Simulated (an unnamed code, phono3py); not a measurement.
**Scattering channels in AlAs (F-43m), one at a time**

Aim: with force constants in hand, see how mesh, solver, isotopes and boundaries change the conductivity of AlAs.

What experiment has found for this phase:
- thermal conductivity 98 W/m/K near room temperature (given in “Combining the AFLOW GIBBS and Elastic Libraries to efficiently and robustly screen thermo-mechanical properties of solids”, 2017, arXiv:1611.05714)

Program: phono3py 4.10.0. Level of theory: DFT LDA, scalar-relativistic, plane waves, PAW; PAW set soft_1; phono3py on the unnamed code's force constants. Results are calculated unless marked as measured.

Most raw output is cut from this account.

### 1. The structure

Symmetry: F-43m, No. 216, cubic system. The conventional cell has a = 5.629 Å, b = 5.629 Å, c = 5.629 Å, α = 90.00°, β = 90.00°, γ = 90.00°. Nearest to Al lie 4 As at 2.44 Å. Nearest to As lie 4 Al at 2.44 Å. Farther neighbours are not listed.

### 2. Relaxation-time solution

The base run: each mode relaxes on its own with natural isotopes, and rates are split into normal and umklapp parts.

phono3py.yaml

```yaml
phono3py:
  version: "4.10.0"
  frequency_unit_conversion_factor: 15.633302
  symmetry_tolerance: 1.00000e-05

physical_unit:
  atomic_mass: "AMU"
  length: "angstrom"

space_group:
  type: "F-43m"
  number: 216
  Hall_symbol: "F -4 2 3"

primitive_matrix:
- [  1.000000000000000,  0.000000000000000,  0.000000000000000 ]
- [  0.000000000000000,  1.000000000000000,  0.000000000000000 ]
- [  0.000000000000000,  0.000000000000000,  1.000000000000000 ]

supercell_matrix:
- [   3,   0,   0 ]
- [   0,   3,   0 ]
- [   0,   0,   3 ]

# [primitive_cell block left out]
unit_cell:
  lattice:
  - [     0.000000000000000,     2.814436708000000,     2.814436708000000 ] # a
  - [     2.814436708000000,     0.000000000000000,     2.814436708000000 ] # b
  - [     2.814436708000000,     2.814436708000000,     0.000000000000000 ] # c
  points:
  - symbol: Al # 1
    coordinates: [  0.000000000000000,  0.000000000000000,  0.000000000000000 ]
    mass: 26.981538
    reduced_to: 1
  - symbol: As # 2
    coordinates: [  0.250000000000000,  0.250000000000000,  0.250000000000000 ]
    mass: 74.921595
    reduced_to: 2

# [supercell block left out]
phonon_supercell_matrix:
- [   6,   0,   0 ]
- [   0,   6,   0 ]
- [   0,   0,   6 ]

# [phonon_primitive_cell block left out]
# [phonon_supercell block left out]
nac:
  born_effective_charge:
  - # 1 (Al)
    - [  2.148050712557910,  0.000000000000000,  0.000000000000000 ]
    - [  0.000000000000000,  2.148050712557910,  0.000000000000000 ]
    - [  0.000000000000000,  0.000000000000000,  2.148050712557910 ]
  - # 2 (As)
    - [ -2.148050712557910,  0.000000000000000,  0.000000000000000 ]
    - [  0.000000000000000, -2.148050712557910,  0.000000000000000 ]
    - [  0.000000000000000,  0.000000000000000, -2.148050712557910 ]
  dielectric_constant:
    - [  9.438149166309426,  0.000000000000000,  0.000000000000000 ]
    - [  0.000000000000000,  9.438149166309424,  0.000000000000000 ]
    - [  0.000000000000000,  0.000000000000000,  9.438149166309429 ]
  unit_conversion_factor: 14.399645
```

On the command line:

```console
phono3py phono3py.yaml --mesh 19 19 19 --br --isotope --nu --ts 50 100 150 200 300 400 500 600 800
```

Run time: 22 s. Hardware: 8 threads of Arm Neoverse V2, shared host; peak memory 0.26 GiB; 2.5 min of CPU time.

This step gave:

| Item | Value |
| --- | --- |
| κ at 300 K | 76.6 W/m/K |
| κ xx, yy, zz at 300 K | 76.6, 76.6, 76.6 W/m/K |
| normal share of three-phonon scattering at 300 K | 0.392 |

W/m/K. Kappa, by row:

```tsv
T (K)	xx	yy	zz	yz	xz	xy
50	1023	1023	1023	0	0	0
100	301.1	301.1	301.1	0	0	0
150	169.8	169.8	169.8	0	0	0
200	119.8	119.8	119.8	0	0	0
300	76.6	76.6	76.6	0	0	0
400	56.68	56.68	56.68	0	0	0
500	45.07	45.07	45.07	0	0	0
600	37.44	37.44	37.44	0	0	0
800	27.99	27.99	27.99	0	0	0
```

The lattice thermal conductivity, xx by temperature:

```tsv
temperature (K)	lattice thermal conductivity, xx (W/m/K)
50	1023
100	301
150	170
200	120
300	76.6
400	56.7
500	45.1
600	37.4
800	28.0
```

The mean scattering rate at 300 K by frequency:

```tsv
frequency (THz)	normal (1/ps)	umklapp (1/ps)
0.25	0.00105	9.1e-5
0.74	0.00266	3.2e-4
1.23	0.00317	3.8e-4
1.73	0.00515	0.00295
2.22	0.00641	0.011
2.72	0.00777	0.0221
3.21	0.00815	0.0212
3.70	0.00748	0.0149
4.20	0.0186	0.0271
4.69	0.0673	0.0539
5.19	0.0803	0.103
5.68	0.0535	0.143
6.17	0.0598	0.151
6.67	-	-
7.16	-	-
7.66	-	-
8.15	-	-
8.64	-	-
9.14	-	-
9.63	-	-
10.13	0.0203	0.0271
10.62	0.0263	0.0195
11.11	0.0363	0.079
11.61	0.084	0.161
```

The base value at 300 K is 76.6 W/(m K).

The lattice thermal conductivity, xx is 76.6 W/m/K at 300 K, going as T^-1.0 above 200 K.

### 3. Two programs, one set of constants

This step: DFT LDA, scalar-relativistic, plane waves, PAW; PAW set soft_1 (unnamed code).

The unnamed code's figure includes its coherence part. Comparison, by row:

```tsv
T (K)	unnamed-code RTA (W/m/K)	phono3py RTA (W/m/K)	difference (%)
50	1032	1023	-0.87
100	304.1	301.1	-0.99
150	171.4	169.8	-0.93
200	120.9	119.8	-0.91
300	77.34	76.6	-0.96
400	57.24	56.68	-0.98
500	45.53	45.07	-1.01
600	37.84	37.44	-1.06
800	28.31	27.99	-1.13
```

### 4. Without isotopes, third order supercell 3×3×3, supercell 6×6×6

Leaving out the isotope term shows how much the natural mass disorder scatters.

This step: DFT LDA, scalar-relativistic, plane waves, PAW; PAW set soft_1; phono3py on the unnamed code's force constants (phono3py 4.10.0).

phono3py.yaml is that of step 2.

On the command line:

```console
phono3py phono3py.yaml --mesh 19 19 19 --br --ts 50 100 150 200 300 400 500 600 800
```

It took 19 s on 8 threads; peak memory 0.26 GiB.

W/m/K. Kappa, by row:

(Unchanged from step 2.)

Nothing changes, since the natural mass variance of these elements is zero or negligible.

### 5. Another q-mesh, third order supercell 3×3×3, supercell 6×6×6

The q-mesh of the transport sums changes, with the same scattering terms.

phono3py.yaml is that of step 4.

On the command line:

```console
phono3py phono3py.yaml --mesh 5 5 5 --br --isotope --ts 100 300 600
```

It took 1.6 s on 8 threads; peak memory 0.26 GiB; 1.7 s of CPU time.

Numbers from this step:

```
κ at 300 K            : 73.21 W/m/K
κ xx, yy, zz at 300 K : 73.21, 73.21, 73.21 W/m/K
```

W/m/K. Kappa, by row:

```tsv
T (K)	xx	yy	zz	yz	xz	xy
100	197.3	197.3	197.3	0	0	0
300	73.21	73.21	73.21	0	0	0
600	37.25	37.25	37.25	0	0	0
```

κ at 300 K goes from 76.6 in the base run to 73.2 W/(m K).

### 6. Another q-mesh, third order supercell 3×3×3, supercell 6×6×6 (run 2)

phono3py.yaml is that of step 5.

On the command line:

```console
phono3py phono3py.yaml --mesh 7 7 7 --br --isotope --ts 100 300 600
```

It took 1.7 s on 8 threads; peak memory 0.26 GiB.

W/m/K. Kappa, by row:

```tsv
T (K)	xx	yy	zz	yz	xz	xy
100	204.4	204.4	204.4	0	0	0
300	61.06	61.06	61.06	0	0	0
600	30.37	30.37	30.37	0	0	0
```

This mesh is too coarse for the transport sums: κ at 300 K comes out at 61.1 against 76.6 W/(m K) in the base run.

### 7. Another q-mesh, third order supercell 3×3×3, supercell 6×6×6 (run 3)

phono3py.yaml is that of step 6.

On the command line:

```console
phono3py phono3py.yaml --mesh 9 9 9 --br --isotope --ts 100 300 600
```

It took 1.9 s on 8 threads; peak memory 0.26 GiB; 3.7 s of CPU time.

κ at 300 K goes from 76.6 in the base run to 66.9 W/(m K).

### 8. Another q-mesh, third order supercell 3×3×3, supercell 6×6×6 (run 4)

phono3py.yaml is that of step 7.

On the command line:

```console
phono3py phono3py.yaml --mesh 13 13 13 --br --isotope --ts 100 300 600
```

The job ended after 4 s (8 threads; peak memory 0.26 GiB; 18 s of CPU time).

κ at 300 K goes from 76.6 in the base run to 78.0 W/(m K).

### 9. Another q-mesh, third order supercell 3×3×3, supercell 6×6×6 (run 5)

phono3py.yaml is that of step 8.

On the command line:

```console
phono3py phono3py.yaml --mesh 17 17 17 --br --isotope --ts 100 300 600
```

Wall time 12 s (8 threads); peak memory 0.26 GiB; 78 s of CPU time.

κ at 300 K goes from 76.6 in the base run to 75.0 W/(m K).

### 10. Another q-mesh, third order supercell 3×3×3, supercell 6×6×6 (run 6)

phono3py.yaml is that of step 9.

On the command line:

```console
phono3py phono3py.yaml --mesh 23 23 23 --br --isotope --ts 100 300 600
```

Wall time 61 s (8 threads); peak memory 0.26 GiB.

κ at 300 K goes from 76.6 in the base run to 79.7 W/(m K).

### 11. Mesh convergence

This step: DFT LDA, scalar-relativistic, plane waves, PAW; PAW set soft_1 (phono3py 4.10.0).

Series, by row:

```tsv
mesh points along each axis	kappa at 100 K (W/m/K)	kappa at 300 K (W/m/K)	kappa at 600 K (W/m/K)	seconds
5	197.3	73.21	37.25	1.62
7	204.4	61.06	30.37	1.69
9	236.2	66.88	33.06	1.93
13	302.2	77.98	38.09	3.96
17	298.3	74.98	36.64	12.14
23	315.7	79.7	38.85	60.6
```

### 12. Boundary scattering, third order supercell 3×3×3, supercell 6×6×6

A boundary term v/L is added to each rate, a simple model of grains or a thin sample.

This step: DFT LDA, scalar-relativistic, plane waves, PAW; PAW set soft_1; phono3py on the unnamed code's force constants (phono3py 4.10.0).

phono3py.yaml is that of step 10.

On the command line:

```console
phono3py phono3py.yaml --mesh 19 19 19 --br --isotope --boundary-mfp 0.3 --ts 50 100 150 200 300 400 500 600 800
```

Elapsed: 21 s, on 8 threads; peak memory 0.26 GiB.

Numbers from this step:

- κ at 300 K: 40.76 W/m/K
- κ xx, yy, zz at 300 K: 40.76, 40.76, 40.76 W/m/K

W/m/K. Kappa, by row:

```tsv
T (K)	xx	yy	zz	yz	xz	xy
50	60.52	60.52	60.52	0	0	0
100	67.57	67.57	67.57	0	0	0
150	59.1	59.1	59.1	0	0	0
200	51.56	51.56	51.56	0	0	0
300	40.76	40.76	40.76	0	0	0
400	33.71	33.71	33.71	0	0	0
500	28.79	28.79	28.79	0	0	0
600	25.17	25.17	25.17	0	0	0
800	20.18	20.18	20.18	0	0	0
```

κ at 300 K goes from 76.6 in the base run to 40.8 W/(m K).

### 13. Boundary scattering, third order supercell 3×3×3, supercell 6×6×6 (run 2)

phono3py.yaml is that of step 12.

On the command line:

```console
phono3py phono3py.yaml --mesh 19 19 19 --br --isotope --boundary-mfp 100 --ts 50 100 150 200 300 400 500 600 800
```

The job ended after 20 s (8 threads; peak memory 0.26 GiB).

Numbers from this step:

```
κ at 300 K            : 76.16 W/m/K
κ xx, yy, zz at 300 K : 76.16, 76.16, 76.16 W/m/K
```

κ at 300 K goes from 76.6 in the base run to 76.2 W/(m K).

### 14. Direct solution of the linearised equation, third order supercell 3×3×3, supercell 6×6×6

Solving the linearised equation directly keeps the heat that normal processes pass on between modes; it is dearer, so the mesh may be smaller.

phono3py.yaml is that of step 13.

On the command line:

```console
phono3py phono3py.yaml --mesh 19 19 19 --lbte --isotope --ts 100 300 600
```

Elapsed: 2.6 min, on 8 threads; peak memory 0.49 GiB.

The run was cut off at its time limit.

### 15. Adding coherences, third order supercell 3×3×3, supercell 6×6×6

Close branches can carry heat by tunnelling between them, which the particle picture leaves out.

phono3py.yaml is that of step 14.

On the command line:

```console
phono3py phono3py.yaml --mesh 19 19 19 --br --isotope --tt smm19 --ts 50 100 150 200 300 400 500 600 800
```

It took 20 s on 8 threads; peak memory 0.26 GiB.

Numbers from this step:

```
κ at 300 K            : 77 W/m/K
κ xx, yy, zz at 300 K : 77, 77, 77 W/m/K
```

W/m/K. Kappa, by row:

```tsv
T (K)	xx	yy	zz	yz	xz	xy	intra mean	inter mean
50	1027	1027	1027	0	0	0	1023	4.796
100	302.6	302.6	302.6	0	0	0	301.1	1.48
150	170.6	170.6	170.6	0	0	0	169.8	0.8337
200	120.4	120.4	120.4	0	0	0	119.8	0.5951
300	77	77	77	0	0	0	76.6	0.4065
400	57	57	57	0	0	0	56.68	0.3232
500	45.35	45.35	45.35	0	0	0	45.07	0.2736
600	37.68	37.68	37.68	0	0	0	37.44	0.2402
800	28.19	28.19	28.19	0	0	0	27.99	0.1982
```

κ at 300 K goes from 76.6 in the base run to 77 W/(m K).

### 16. Gaussian smearing, third order supercell 3×3×3, supercell 6×6×6

A Gaussian replaces the tetrahedron method for energy conservation; its width must match the mesh.

phono3py.yaml is that of step 15.

On the command line:

```console
phono3py phono3py.yaml --mesh 19 19 19 --br --isotope --sigma 0.03 --ts 100 300 600
```

Wall time 17 s (8 threads); peak memory 0.26 GiB; 2 min of CPU time.

This step gave:

| Quantity | Value |
| --- | --- |
| κ at 300 K | 76.66 W/m/K |
| κ xx, yy, zz at 300 K | 76.66, 76.66, 76.66 W/m/K |

W/m/K. Kappa, by row:

```tsv
T (K)	xx	yy	zz	yz	xz	xy
100	304.4	304.4	304.4	0	0	0
300	76.66	76.66	76.66	0	0	0
600	37.43	37.43	37.43	0	0	0
```

With a width of 0.03 THz κ at 300 K is 76.7 W/(m K), +0.1 % from the tetrahedron value.

### 17. Gaussian smearing, third order supercell 3×3×3, supercell 6×6×6 (run 2)

phono3py.yaml is that of step 16.

On the command line:

```console
phono3py phono3py.yaml --mesh 19 19 19 --br --isotope --sigma 0.05 --ts 100 300 600
```

Run time: 18 s. Hardware: 8 threads; peak memory 0.26 GiB.

Numbers from this step:

- κ at 300 K: 75.75 W/m/K
- κ xx, yy, zz at 300 K: 75.75, 75.75, 75.75 W/m/K

W/m/K. Kappa, by row:

```tsv
T (K)	xx	yy	zz	yz	xz	xy
100	298.8	298.8	298.8	0	0	0
300	75.75	75.75	75.75	0	0	0
600	37	37	37	0	0	0
```

With a width of 0.05 THz κ at 300 K is 75.8 W/(m K), -1.1 % from the tetrahedron value.

### 18. Two-phonon phase space, third order supercell 3×3×3, supercell 6×6×6

The two-phonon density of states counts the channels open to a mode, without matrix elements.

phono3py.yaml is that of step 17.

On the command line:

```console
phono3py phono3py.yaml --mesh 23 23 23 --jdos --gp 0 --num-freq-points 80
```

Wall time 1.7 s (8 threads); peak memory 0.26 GiB; 2.4 s of CPU time.

Joint density of states at Gamma against frequency; read off at these points:

```tsv
frequency (THz)	absorption class (1/THz)	decay class (1/THz)
0.00	0	0
0.60	7.96	0.00291
1.21	2.82	0.0154
1.81	2.62	0.0417
2.71	2.14	0.106
3.31	0.965	0.187
3.92	1.27	0.366
4.22	4.58	0.652
4.52	3.16	0.789
5.12	2.12	1.02
5.72	0.988	1.80
6.33	3.16	1.48
6.93	5.17	1.67
7.23	5.78	1.25
7.83	4.28	1.20
8.44	2.89	2.03
9.04	1.33	1.69
9.64	0.550	1.32
10.24	0.216	0.131
10.85	0.0723	0.214
11.45	0	0.633
12.35	0	1.75
12.95	0	5.88
13.56	0	5.94
14.16	0	4.25
14.76	0	1.58
15.36	0	1.47
15.97	0	6.7
16.87	0	0.759
17.47	0	0.183
18.08	0	0
18.68	0	0
19.28	0	0
19.88	0	2.53
20.49	0	4.17
21.09	0	3.94
21.99	0	1.22
22.60	0	0.290
23.20	0	0.245
23.80	0	0
```

Distinct peaks of the joint density of states at Gamma (absorption class) stand at 0.60, 1.81, 4.22 and 7.23 THz; the one at 0.6 THz is strongest.

### 19. Without the dipole term, third order supercell 3×3×3, supercell 6×6×6

Dropping the dipole term tests how much its part of the interpolation matters for κ.

phono3py.yaml is that of step 18.

On the command line:

```console
phono3py phono3py.yaml --mesh 19 19 19 --br --isotope --nonac --ts 100 300 600
```

It took 22 s on 8 threads; peak memory 0.26 GiB; 2.5 min of CPU time.

Numbers from this step:

```yaml
kappa_at_300_k: 78.67 W/m/K
kappa_xx_yy_zz_at_300_k: 78.67, 78.67, 78.67 W/m/K
```

W/m/K. Kappa, by row:

```tsv
T (K)	xx	yy	zz	yz	xz	xy
100	312.9	312.9	312.9	0	0	0
300	78.67	78.67	78.67	0	0	0
600	38.38	38.38	38.38	0	0	0
```

κ at 300 K goes from 76.6 to 78.7 W/(m K). Only the interpolation between the solved wavevectors changes, and the fewer these are, the more it matters.

### 20. A changed mass, third order supercell 3×3×3, supercell 6×6×6

Changing one mass at fixed force constants separates the effect of mass from that of bonding.

phono3py.yaml is that of step 19.

On the command line:

```console
phono3py phono3py.yaml --mesh 19 19 19 --br --mass 26.982 93.652 --ts 100 300 600
```

Run time: 19 s. Hardware: 8 threads; peak memory 0.26 GiB.

Numbers from this step:

```
κ at 300 K            : 79.58 W/m/K
κ xx, yy, zz at 300 K : 79.58, 79.58, 79.58 W/m/K
```

W/m/K. Kappa, by row:

```tsv
T (K)	xx	yy	zz	yz	xz	xy
100	279.2	279.2	279.2	0	0	0
300	79.58	79.58	79.58	0	0	0
600	39.56	39.56	39.56	0	0	0
```

Without isotope scattering in either run, κ at 300 K goes from 76.6 to 79.6 W/(m K).

### 21. Mass disorder, third order supercell 3×3×3, supercell 6×6×6

A typed mass variance takes the place of the natural one on the sites of one element, as a model of more or less disorder.

phono3py.yaml is that of step 20.

On the command line:

```console
phono3py phono3py.yaml --mesh 19 19 19 --br --isotope --mv 0 0.1 --ts 50 100 150 200 300 400 500 600 800
```

It took 22 s on 8 threads; peak memory 0.26 GiB; 2.5 min of CPU time.

This step gave:

```yaml
kappa_at_300_k: 7.426 W/m/K
kappa_xx_yy_zz_at_300_k: 7.426, 7.426, 7.426 W/m/K
```

W/m/K. Kappa, by row:

```tsv
T (K)	xx	yy	zz	yz	xz	xy
50	15.52	15.52	15.52	0	0	0
100	12.1	12.1	12.1	0	0	0
150	10.09	10.09	10.09	0	0	0
200	8.863	8.863	8.863	0	0	0
300	7.426	7.426	7.426	0	0	0
400	6.563	6.563	6.563	0	0	0
500	5.96	5.96	5.96	0	0	0
600	5.502	5.502	5.502	0	0	0
800	4.835	4.835	4.835	0	0	0
```

κ at 300 K goes from 76.6 in the base run to 7.43 W/(m K).

### 22. An input with a fault, third order supercell 3×3×3, supercell 6×6×6

This input was changed on purpose, to see how the program answers.

phono3py.yaml is that of step 21.

On the command line:

```console
phono3py phono3py.yaml --mesh 9 9 9 --br --ts 1
```

It took 1.9 s on 8 threads; peak memory 0.26 GiB.

The run finished. A setting was moved off its sound value on purpose, so it serves as a test and not as the result.

The fault put into the input: 1 K on a mesh that holds no mode populated at that temperature.

### 23. Summary of results

| Quantity | Value |
| --- | --- |
| κ at 300 K, RTA, natural isotopes, mesh 19×19×19 | 76.6 W/m/K |
| κ at 300 K, RTA, pure, mesh 19×19×19 | 76.6 W/m/K |
| κ at 300 K, with coherences, mesh 19×19×19 | 77 W/m/K |
| κ at 300 K, no dipole term, mesh 19×19×19 | 78.7 W/m/K |

On these constants κ of AlAs at 300 K is 76.6 W/(m K) in the base run, by relaxation time; smearing and coherences move that between 75.8 and 77. The full solution gives 75.6 W/(m K) (unnamed code's run on the same constants, with coherences). On the same constants and mesh the unnamed code's figure, which includes its coherence part, and phono3py's, which doesn't, differ by up to 1.1 %; with phono3py's own coherence part added, which is defined differently, the largest difference is 0.50 %. The last step of the mesh series (17 to 23) moves κ at 300 K by +6.3 %, while the coarsest mesh gives 92 % of the densest value. Normal processes make 39 % of the three-phonon scattering at 300 K, weighting modes by their heat capacity. A boundary length of 0.3 µm leaves 53 % of κ at 300 K. A boundary length of 100 µm leaves 99 % of κ at 300 K. Scaling the mass of As by 1.25 at fixed force constants, a model exercise, multiplies the isotope-free κ by 1.04. A mass variance of 0.1 on the As sites leaves 10 % of the base value. A measured thermal conductivity near room temperature is 98 W/m/K (arXiv:1611.05714); the calculated 75.6 W/m/K differs by -23 %. Missing scattering can't explain a value that is too low; the supercell, the cutoff, the meshes, the functional and the use of 0 K frequencies can. The PAW files were made for PBE and are used here under another functional, for which the program regenerates the frozen cores.

[Logs are printed without paths, hosts, clocks, repeated set-up lines and the standing remarks that a program may print on its own settings, such as how far it seeks lower states.]

[Hosts, paths, dates, database ids (printed as entryN), source tags and the programs' standing remarks are cut or masked in the printed files.]

[A step with changed settings may run another functional than the one named; its input shows which.]

[Pressures of single members of a volume series are the stress at the run's cutoff; with an incomplete basis they can lie off −dE/dV of the same runs, and they are not shown converged.]
